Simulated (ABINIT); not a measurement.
# AlAs (F-43m): G0W0 with ABINIT, start to end, part 2 of 3

Wanted: ground state, empty states, screening and self-energy for AlAs (F-43m).

ABINIT 10.8.3; PBE and many-body steps on it, plane waves. Known limits of the many-body steps: not at the basis limit; no spin-orbit coupling.

So far. Step 2 (Ground state): The gap is indirect, with the least direct gap 0.61 eV higher.

## Step 3: Bands along the symmetry lines

Level of this step: DFT, PBE, plane waves, norm-conserving pseudopotentials (ABINIT).

The cheap functional maps the bands first; the places of the edges decide which points the dearer methods must see.

run.abi

```
acell 3*1.0 Angstrom
rprim 
  0.000000000000 2.830400000000 2.830400000000
  2.830400000000 0.000000000000 2.830400000000
  2.830400000000 2.830400000000 -0.000000000000
ntypat 2
znucl 13 33
natom 2
typat 1 2
xred 
  0.000000000000 0.000000000000 0.000000000000
  0.250000000000 0.250000000000 0.250000000000
pp_dirpath "pseudos"
pseudos "Al.upf, As.upf"
ecut 44
iscf -2
irdden 1
kptopt 0
nkpt 50
kpt 
  0.00000000 0.00000000 0.00000000
  -0.06250000 -0.06250000 0.00000000
  -0.12500000 -0.12500000 0.00000000
  -0.18750000 -0.18750000 0.00000000
  -0.25000000 -0.25000000 0.00000000
  -0.31250000 -0.31250000 0.00000000
  -0.37500000 -0.37500000 0.00000000
  -0.43750000 -0.43750000 0.00000000
  -0.50000000 -0.50000000 0.00000000
  -0.48437500 -0.48437500 0.03125000
  -0.46875000 -0.46875000 0.06250000
  -0.45312500 -0.45312500 0.09375000
  -0.43750000 -0.43750000 0.12500000
  -0.42187500 -0.42187500 0.15625000
  -0.40625000 -0.40625000 0.18750000
  -0.39062500 -0.39062500 0.21875000
  -0.37500000 -0.37500000 0.25000000
  -0.37500000 0.00000000 0.37500000
  -0.32812500 0.00000000 0.32812500
  -0.28125000 0.00000000 0.28125000
  -0.23437500 0.00000000 0.23437500
  -0.18750000 0.00000000 0.18750000
  -0.14062500 0.00000000 0.14062500
  -0.09375000 0.00000000 0.09375000
  -0.04687500 0.00000000 0.04687500
  0.00000000 0.00000000 0.00000000
  0.00000000 0.00000000 0.06250000
  0.00000000 0.00000000 0.12500000
  0.00000000 0.00000000 0.18750000
  0.00000000 0.00000000 0.25000000
  0.00000000 0.00000000 0.31250000
  0.00000000 0.00000000 0.37500000
  0.00000000 0.00000000 0.43750000
  -0.00000000 -0.00000000 0.50000000
  -0.06250000 -0.03125000 0.46875000
  -0.12500000 -0.06250000 0.43750000
  -0.18750000 -0.09375000 0.40625000
  -0.25000000 -0.12500000 0.37500000
  -0.31250000 -0.15625000 0.34375000
  -0.37500000 -0.18750000 0.31250000
  -0.43750000 -0.21875000 0.28125000
  -0.50000000 -0.25000000 0.25000000
  -0.50000000 -0.28125000 0.21875000
  -0.50000000 -0.31250000 0.18750000
  -0.50000000 -0.34375000 0.15625000
  -0.50000000 -0.37500000 0.12500000
  -0.50000000 -0.40625000 0.09375000
  -0.50000000 -0.43750000 0.06250000
  -0.50000000 -0.46875000 0.03125000
  -0.50000000 -0.50000000 0.00000000
istwfk *1
nband 20
nbdbuf 2
tolwfr 1e-08
nstep 40
prtwf 0
prtvol 0
indata_prefix "in"
outdata_prefix "out"
tmpdata_prefix "tmp"
```

Run with:

```bash
$ OMP_NUM_THREADS=1 mpirun -n 8 abinit run.abi > log
```

Numbers of over 12 decimals in the logs are rounded to 6 here.

Log:

```text
.Version 10.8.3 of ABINIT. v10.8.2 released Aug 2026.

 Symmetries : space group F-4 3 m (#216); Bravais cF (face-center cubic)
[... echo of the input left out ...]
== DATASET  1 ==================================================================
-   mpi_nproc: 8, omp_nthreads: 1 (-1 if OMP is not activated)

--- !DatasetInfo
iteration_state: {dtset: 1, }
dimensions: {natom: 2, nkpt: 50, mband: 20, nsppol: 1, nspinor: 1, nspden: 1, mpw: 4314, }
cutoff_energies: {ecut:  44.0, pawecutdg:  -1.0, }
electrons: {nelect:   2.60000000E+01, charge:   0.00000000E+00, occopt:   1.00000000E+00, tsmear:   1.00000000E-02, }

 Real(R)+Recip(G) space primitive vectors, cartesian coordinates (Bohr,Bohr^-1):
 R(1)=  0.0000000  5.3486808  5.3486808  G(1)= -0.0934810  0.0934810  0.0934810
 R(2)=  5.3486808  0.0000000  5.3486808  G(2)=  0.0934810 -0.0934810  0.0934810
 R(3)=  5.3486808  5.3486808  0.0000000  G(3)=  0.0934810  0.0934810 -0.0934810
 Unit cell volume ucvol=  3.0603426E+02 bohr^3
 Angles (23,13,12)=  6.00000000E+01  6.00000000E+01  6.00000000E+01 degrees

 getcut: wavevector=  0.0000  0.0000  0.0000  ngfft=  48  48  48
         ecut(hartree)=     44.000   => boxcut(ratio)=   2.12514

--- Pseudopotential description ------------------------------------------------
- Al Generated using ONCVPSP code by D. R. Hamann
- 13.00000   3.00000  171031                  znucl, zion, pspdat
12 -101130 2 -1 1876                          pspcod,pspxc,lmax,lloc,mmax
     nproj     2     2     2
  pspatm : epsatm=    4.08140545
         --- l  ekb(1:nproj) -->
             0    5.126667    0.728291
             1    7.287548    0.832437
             2   -2.770497   -0.637722
 pspatm: atomic psp has been read  and splines computed

- As Generated using ONCVPSP code by D. R. Hamann
- 33.00000  23.00000  171031                  znucl, zion, pspdat
12 -101130 2 -1 1358                          pspcod,pspxc,lmax,lloc,mmax
     nproj     2     2     2
  pspatm : epsatm=   24.77333152
         --- l  ekb(1:nproj) -->
[...]
pspatm: atomic psp has been read  and splines computed

--------------------------------------------------------------------------------

================================================================================
 prteigrs : about to open file out_EIG
 Non-SCF case, kpt    1 (  0.00000  0.00000  0.00000), residuals and eigenvalues=
  5.27E-09  2.07E-09  7.38E-09  4.12E-09  1.56E-09  4.42E-09  2.39E-09  5.29E-09
  6.76E-09  7.86E-09  5.07E-09  6.61E-09  7.46E-09  5.62E-09  5.49E-09  1.85E-09
  8.67E-09  4.59E-09  5.27E-08  1.71E-07
 -6.6023E+00 -4.5201E+00 -4.5201E+00 -4.5201E+00 -1.1016E+00 -1.1016E+00
 -1.1016E+00 -1.1012E+00 -1.1012E+00 -2.7342E-01  1.6294E-01  1.6294E-01
  1.6294E-01  2.3806E-01  3.2071E-01  3.2071E-01  3.2071E-01  4.8937E-01
  4.9545E-01  4.9545E-01
 Non-SCF case, kpt    2 ( -0.06250 -0.06250  0.00000), residuals and eigenvalues=
[...]
4.9799E-01  5.0063E-01
 Non-SCF case, kpt    3 ( -0.12500 -0.12500  0.00000), residuals and eigenvalues=
[...]
4.44E-09  3.34E-09  8.18E-07  5.15E-06
[...]
5.0560E-01  5.2967E-01
[...]
Non-SCF case, kpt   49 ( -0.50000 -0.46875  0.03125), residuals and eigenvalues=
[...]
6.2461E-01  6.2488E-01
 Non-SCF case, kpt   50 ( -0.50000 -0.50000  0.00000), residuals and eigenvalues=
[...]
-1.1015E+00 -1.1012E+00 -1.1011E+00 -2.0124E-01 -3.6473E-02  8.3068E-02
  8.3068E-02  2.1570E-01  2.4749E-01  5.4237E-01  5.4237E-01  5.9532E-01
  6.2845E-01  6.2849E-01

--- !ResultsGS
iteration_state: {dtset: 1, }
comment   : Summary of ground state results
lattice_vectors:
- [  0.0000000,   5.3486808,   5.3486808, ]
- [  5.3486808,   0.0000000,   5.3486808, ]
- [  5.3486808,   5.3486808,  -0.0000000, ]
lattice_lengths: [   7.56418,    7.56418,    7.56418, ]
lattice_angles: [ 60.000,  60.000,  60.000, ] # degrees, (23, 13, 12)
lattice_volume:   3.0603426E+02
convergence: {deltae:  0.000E+00, res2:  0.000E+00, residm:  9.996E-09, diffor:  0.000E+00, }
etotal    :  -3.07602800E+02
entropy   :   0.00000000E+00
fermie    :   1.62937956E-01
cartesian_stress_tensor: null
pressure_GPa: null
xred      :
- [  0.0000E+00,   0.0000E+00,   0.0000E+00, Al]
- [  2.5000E-01,   2.5000E-01,   2.5000E-01, As]
cartesian_forces: null
force_length_stats: {min: null, max: null, mean: null, }

 Integrated electronic density in atomic spheres:
 ------------------------------------------------
 Atom  Sphere_radius  Integrated_density
[...]
================================================================================

 ----iterations are completed or convergence reached----

 Mean square residual over all n,k,spin=   49.327E-10; max=  99.956E-10
 reduced coordinates (array xred) for    2 atoms
       0.000000000000      0.000000000000      0.000000000000
       0.250000000000      0.250000000000      0.250000000000

 cartesian coordinates (angstrom) at end:
[...]
length scales=  1.889726125908  1.889726125908  1.889726125908 bohr
              =  1.000000000000  1.000000000000  1.000000000000 angstroms
 prteigrs : about to open file out_EIG
 Eigenvalues (hartree) for nkpt=  50  k points:
 kpt#   1, nband= 20, wtk=  1.00000, kpt=  0.0000  0.0000  0.0000 (reduced coord)
[...]
kpt#   2, nband= 20, wtk=  1.00000, kpt= -0.0625 -0.0625  0.0000 (reduced coord)
[...]
kpt#   3, nband= 20, wtk=  1.00000, kpt= -0.1250 -0.1250  0.0000 (reduced coord)
[...]
kpt#  49, nband= 20, wtk=  1.00000, kpt= -0.5000 -0.4687  0.0313 (reduced coord)
[...]
0.54137    0.58280    0.62461    0.62488
 kpt#  50, nband= 20, wtk=  1.00000, kpt= -0.5000 -0.5000  0.0000 (reduced coord)
  -6.60227   -4.52014   -4.52014   -4.52014   -1.10162   -1.10152   -1.10152   -1.10122
  -1.10114   -0.20124   -0.03647    0.08307    0.08307    0.21570    0.24749    0.54237
   0.54237    0.59532    0.62845    0.62849

== END DATASET(S) ==============================================================
================================================================================

 -outvars: echo values of variables after computation  --------
            nband          20
             nkpt          50
          spgroup         216
 [... the other variables as echoed above ...]

 Calculation completed.
```

The job ended after 14 s (8 MPI ranks of Arm Neoverse V1, shared host; peak memory 0.57 GiB; 1.8 min of CPU time).

This step gave:

```
gap                        : 1.436 eV
k of the valence top       : 0, 0, 0
k of the conduction bottom : -0.5, -0.5, 0
least direct gap           : 2.044 eV
```

The gap is 1.436 eV, as in the run before at this level.

Electronic bands along the path, in eV, zero at the top of the highest filled band:

```csv
point,band 10,band 11,band 12,band 13,band 14,band 15,band 16,band 17
Γ,-11.87,0.00,0.00,0.00,2.04,4.29,4.29,4.29
halfway,-11.10,-3.21,-1.34,-1.34,2.59,3.78,6.84,6.84
X,-9.91,-5.43,-2.17,-2.17,1.44,2.30,10.32,10.32
halfway,-9.90,-5.35,-2.71,-2.08,1.80,3.03,9.53,9.58
U,-9.94,-5.17,-3.41,-1.80,2.24,4.98,8.18,8.33
jump to K,-9.94,-5.17,-3.41,-1.80,2.24,4.98,8.18,8.33
halfway,-11.03,-3.68,-2.00,-0.46,3.71,4.97,5.18,5.93
Γ,-11.87,0.00,0.00,0.00,2.04,4.29,4.29,4.29
halfway,-11.30,-3.39,-0.48,-0.48,2.61,4.92,4.92,6.45
L,-10.46,-5.57,-0.83,-0.83,2.14,4.69,4.69,7.76
halfway,-10.20,-5.26,-2.69,-1.54,3.67,4.25,6.69,7.66
W,-9.88,-5.08,-3.18,-2.82,4.33,5.65,5.71,6.07
halfway,-9.89,-5.28,-2.69,-2.54,2.50,3.41,8.13,8.86
X,-9.91,-5.43,-2.17,-2.17,1.44,2.30,10.32,10.32
```

The electronic bands as a text plot (rows in eV, shown from -8.0 to 6.9 only):

```
    6.6 |    +++           +++              +         ++++ ++
    6.0 |    +              +++++++                  +   +++
    5.3 |  ++                 +++  ++      +        +    + +
    4.7 | +              ++     ++++++   +++++++++++   ++   +
    4.1 |++  +                     ++++++           ++++++++
    3.5 |  ++ ++++      +     +++++++                ++     ++
    2.9 | +  +++  +    +   +++       +   ++++       +         ++
    2.2 |+      ++ ++++  ++           +++    +++++++         ++ +
    1.6 |         +++++++                                      ++
    1.0 |
    0.4 |
   -0.2 |****                   *************
   -0.9 |    *              ****   ***       ********
   -1.5 |  ** ****         *     ****    **         ***
   -2.1 |    *    *********     *                    * **     ***
   -2.7 |              **     ** **        *          *  ******
   -3.3 |     **         *****              *          *****
   -4.0 |       **              *            **
   -4.6 |         *         ****
   -5.2 |          *********                   **   *************
   -5.8 |                                        ***
   -6.4 |
   -7.1 |
   -7.7 |
         Γ           X  U|K            Γ         L        W     X
```

## Step 4: Empty states on the mesh, 6×6×6 mesh, 110 bands

The sums over transitions need many empty states on a uniform mesh; this step solves for them.

run.abi

```
acell 3*1.0 Angstrom
rprim 
  0.000000000000 2.830400000000 2.830400000000
  2.830400000000 0.000000000000 2.830400000000
  2.830400000000 2.830400000000 -0.000000000000
ntypat 2
znucl 13 33
natom 2
typat 1 2
xred 
  0.000000000000 0.000000000000 0.000000000000
  0.250000000000 0.250000000000 0.250000000000
pp_dirpath "pseudos"
pseudos "Al.upf, As.upf"
ecut 44
ngkpt 6 6 6
nshiftk 1
shiftk 0 0 0
kptopt 1
chksymbreak 0
iscf -2
irdden 1
istwfk *1
nband 110
nbdbuf 10
tolwfr 1e-09
nstep 60
prtvol 0
indata_prefix "in"
outdata_prefix "out"
tmpdata_prefix "tmp"
```

Log:

```text
.Version 10.8.3 of ABINIT. v10.8.2 released Aug 2026.

 Symmetries : space group F-4 3 m (#216); Bravais cF (face-center cubic)
[... echo of the input left out ...]
== DATASET  1 ==================================================================
-   mpi_nproc: 8, omp_nthreads: 1 (-1 if OMP is not activated)

--- !DatasetInfo
iteration_state: {dtset: 1, }
dimensions: {natom: 2, nkpt: 16, mband: 110, nsppol: 1, nspinor: 1, nspden: 1, mpw: 4314, }
cutoff_energies: {ecut:  44.0, pawecutdg:  -1.0, }
electrons: {nelect:   2.60000000E+01, charge:   0.00000000E+00, occopt:   1.00000000E+00, tsmear:   1.00000000E-02, }

 Real(R)+Recip(G) space primitive vectors, cartesian coordinates (Bohr,Bohr^-1):
 R(1)=  0.0000000  5.3486808  5.3486808  G(1)= -0.0934810  0.0934810  0.0934810
 R(2)=  5.3486808  0.0000000  5.3486808  G(2)=  0.0934810 -0.0934810  0.0934810
 R(3)=  5.3486808  5.3486808  0.0000000  G(3)=  0.0934810  0.0934810 -0.0934810
 Unit cell volume ucvol=  3.0603426E+02 bohr^3
 Angles (23,13,12)=  6.00000000E+01  6.00000000E+01  6.00000000E+01 degrees

 getcut: wavevector=  0.0000  0.0000  0.0000  ngfft=  48  48  48
         ecut(hartree)=     44.000   => boxcut(ratio)=   2.12514

--- Pseudopotential description ------------------------------------------------
- Al Generated using ONCVPSP code by D. R. Hamann
- 13.00000   3.00000  171031                  znucl, zion, pspdat
12 -101130 2 -1 1876                          pspcod,pspxc,lmax,lloc,mmax
     nproj     2     2     2
  pspatm : epsatm=    4.08140545
         --- l  ekb(1:nproj) -->
             0    5.126667    0.728291
             1    7.287548    0.832437
             2   -2.770497   -0.637722
 pspatm: atomic psp has been read  and splines computed

- As Generated using ONCVPSP code by D. R. Hamann
- 33.00000  23.00000  171031                  znucl, zion, pspdat
12 -101130 2 -1 1358                          pspcod,pspxc,lmax,lloc,mmax
     nproj     2     2     2
  pspatm : epsatm=   24.77333152
         --- l  ekb(1:nproj) -->
[...]
pspatm: atomic psp has been read  and splines computed

--------------------------------------------------------------------------------

================================================================================
 prteigrs : about to open file out_EIG
 Non-SCF case, kpt    1 (  0.00000  0.00000  0.00000), residuals and eigenvalues=
  7.72E-10  1.58E-10  2.32E-10  2.66E-10  6.88E-10  1.66E-10  5.96E-11  4.08E-11
  6.00E-11  7.36E-10  7.68E-10  1.49E-10  4.92E-10  8.19E-10  8.75E-10  2.59E-10
  7.02E-10  3.80E-10  2.63E-10  5.03E-10  5.28E-10  1.10E-10  1.51E-10  3.57E-10
[...]
5.34E-07  1.09E-06  1.59E-05  5.83E-05  1.09E-04  2.00E-04
 -6.6023E+00 -4.5201E+00 -4.5201E+00 -4.5201E+00 -1.1016E+00 -1.1016E+00
 -1.1016E+00 -1.1012E+00 -1.1012E+00 -2.7342E-01  1.6294E-01  1.6294E-01
[...]
3.2359E+00  3.2359E+00  3.2359E+00  3.2803E+00  3.2803E+00  3.2804E+00
  3.3285E+00  3.3296E+00
 prteigrs : prtvol=0 or 1, do not print more k-points.

--- !ResultsGS
iteration_state: {dtset: 1, }
comment   : Summary of ground state results
lattice_vectors:
- [  0.0000000,   5.3486808,   5.3486808, ]
- [  5.3486808,   0.0000000,   5.3486808, ]
- [  5.3486808,   5.3486808,  -0.0000000, ]
lattice_lengths: [   7.56418,    7.56418,    7.56418, ]
lattice_angles: [ 60.000,  60.000,  60.000, ] # degrees, (23, 13, 12)
lattice_volume:   3.0603426E+02
convergence: {deltae:  0.000E+00, res2:  0.000E+00, residm:  9.973E-10, diffor:  0.000E+00, }
etotal    :  -3.07602800E+02
entropy   :   0.00000000E+00
fermie    :   1.62937956E-01
cartesian_stress_tensor: null
pressure_GPa: null
xred      :
- [  0.0000E+00,   0.0000E+00,   0.0000E+00, Al]
- [  2.5000E-01,   2.5000E-01,   2.5000E-01, As]
cartesian_forces: null
force_length_stats: {min: null, max: null, mean: null, }

 Integrated electronic density in atomic spheres:
 ------------------------------------------------
 Atom  Sphere_radius  Integrated_density
[...]
================================================================================

 ----iterations are completed or convergence reached----

 Mean square residual over all n,k,spin=   43.637E-11; max=  99.728E-11
 reduced coordinates (array xred) for    2 atoms
       0.000000000000      0.000000000000      0.000000000000
       0.250000000000      0.250000000000      0.250000000000

 cartesian coordinates (angstrom) at end:
    1      0.000000     0.000000     0.000000
    2      1.415200     1.415200     1.415200
 length scales=  1.889726125908  1.889726125908  1.889726125908 bohr
              =  1.000000000000  1.000000000000  1.000000000000 angstroms
 prteigrs : about to open file out_EIG
 Eigenvalues (hartree) for nkpt=  16  k points:
 kpt#   1, nband=110, wtk=  0.00463, kpt=  0.0000  0.0000  0.0000 (reduced coord)
[...]
3.01224    3.01224    3.06841    3.06841    3.06842    3.07459    3.12846    3.12846
   3.12846    3.15162    3.15162    3.15162    3.15481    3.15481    3.23591    3.23591
   3.23591    3.28029    3.28031    3.28036    3.32846    3.32964
 prteigrs : prtvol=0 or 1, do not print more k-points.

== END DATASET(S) ==============================================================
================================================================================

 -outvars: echo values of variables after computation  --------
            nband         110
             nkpt          16
          spgroup         216
 [... the other variables as echoed above ...]

 Calculation completed.
```

Elapsed: 33 s, on 8 MPI ranks; peak memory 0.66 GiB.

Numbers from this step:

| Quantity | Value |
| --- | --- |
| gap | 1.436 eV |
| k of the valence top | 0, 0, 0 |
| k of the conduction bottom | 0.5, 0.5, 0 |
| least direct gap | 2.044 eV |
| k points computed | 16 |
| lowest point of the top converged band, above the valence top | 77.4382 eV |

On this mesh the gap is 1.436 eV.

## Step 5: Screening, 6×6×6 mesh, 100 bands, screening to 149.7 eV

The RPA dielectric matrix is built and inverted for each q.

This step: RPA screening on PBE, plane waves, norm-conserving pseudopotentials.

run.abi, as its differences from that of step 4:

```diff
@@ -20,10 +20,11 @@
 chksymbreak 0
-iscf -2
-irdden 1
 istwfk *1
-nband 110
-nbdbuf 10
-tolwfr 1e-09
-nstep 60
-prtvol 0
+occopt 1
+irdwfk 1
+optdriver 3
+nband 100
+ecuteps 5.5
+inclvkb 2
+awtr 1
+symchi 1
 indata_prefix "in"
```

Log:

```text
.Version 10.8.3 of ABINIT. v10.8.2 released Aug 2026.

 Symmetries : space group F-4 3 m (#216); Bravais cF (face-center cubic)
[... echo of the input left out ...]
== DATASET  1 ==================================================================
-   mpi_nproc: 8, omp_nthreads: 1 (-1 if OMP is not activated)

--- !DatasetInfo
iteration_state: {dtset: 1, }
dimensions: {natom: 2, nkpt: 16, mband: 100, nsppol: 1, nspinor: 1, nspden: 1, mpw: 4314, }
cutoff_energies: {ecut:  44.0, pawecutdg:  -1.0, }
electrons: {nelect:   2.60000000E+01, charge:   0.00000000E+00, occopt:   1.00000000E+00, tsmear:   1.00000000E-02, }

 SCREENING: Calculation of the susceptibility and dielectric matrices

 Based on a program developped by R.W. Godby, V. Olevano, G. Onida, and L. Reining.
 Incorporated in ABINIT by V. Olevano, G.-M. Rignanese, and M. Torrent.
.Using double precision arithmetic ; gwpc =  8

[... cell and pseudopotentials left out ...]
--------------------------------------------------------------------------------

 ==== K-mesh for the wavefunctions ====
 Number of points in the irreducible wedge :    16
[... list of points left out ...]
 Together with 24 symmetry operations and time-reversal symmetry
 yields   216 points in the full Brillouin Zone.

 ==== Q-mesh for the screening function ====
 Number of points in the irreducible wedge :    16
[... list of points left out ...]
 Together with 24 symmetry operations and time-reversal symmetry
 yields   216 points in the full Brillouin Zone.

 setmesh: FFT mesh size selected  =    30x   30x   30
          total number of points  =        27000

 vcoul_init : cutoff-mode = AUXILIARY_FUNCTION
 q-points for optical limit:   1
     1)      0.000010    0.000020    0.000030

- screening: taking advantage of time-reversal symmetry
- Maximum band index for partially occupied states nbvw = 13
- Remaining bands to be divided among processors   nbcw = 87
- Number of bands treated by each node ~10

 Number of electrons calculated from density =   26.0000; Expected =   26.0000
 average of density, n =  0.084958
 r_s =    1.4111
 omega_plasma =   28.1162 [eV]

 calculating chi0 at frequencies [eV] :
  1    0.000000E+00    0.000000E+00
  2    0.000000E+00    2.811624E+01

--------------------------------------------------------------------------------
  q-point number  1        q = ( 0.000000, 0.000000, 0.000000) [r.l.u.]
--------------------------------------------------------------------------------
[... chi0 elements left out ...]
 For q-point:  0.000010 0.000020 0.000030
  dielectric constant =  10.1334
  dielectric constant without local fields =  11.5042

  Average fulfillment of the sum rule on Im[epsilon] for q-point    1 :     40.52  [%]
[... wings left out ...]
  q-point number  2        q = ( 0.166667, 0.000000, 0.000000) [r.l.u.]
--------------------------------------------------------------------------------
[... chi0 elements left out ...]
  Average fulfillment of the sum rule on Im[epsilon] for q-point    2 :     46.58  [%]

 [... 14 further q-points ...]
```

Run time: 1.7 min. Hardware: 8 MPI ranks; peak memory 2.3 GiB; 13 min of CPU time.

This step gave:

```
ε∞ with local fields, on this mesh, along the program's q direction : 10.13
the same without local fields                                       : 11.50
plasma frequency                                                    : 28.12 eV
plane waves in the screening matrix                                 : 169
```

Local fields lower ε∞ by 12 %.

[end of part 2 of 3]

[Paths, hosts, dates, memory and timing lines, banners, echoed tables and standing remarks are left out of the program output.]

[Logs are printed without paths, hosts, clocks, repeated set-up lines and the standing remarks that a program may print on its own settings, such as how far it seeks lower states.]

[Runs of the session that timed out or met a known fault of the program may be left out.]

[Hosts, paths, dates, database ids (printed as entryN), source tags and the programs' standing remarks are cut or masked in the printed files.]

[G0W0 gaps are taken among the corrected bands and points alone; a level outside them can change the order at an edge.]

[Where the unnamed code stands beside ABINIT at settings called matched, ABINIT's density can come from a denser mesh and the files from another edition; pairs whose starting gaps differed by over 0.03 eV were left out, so agreement reads better than it is.]
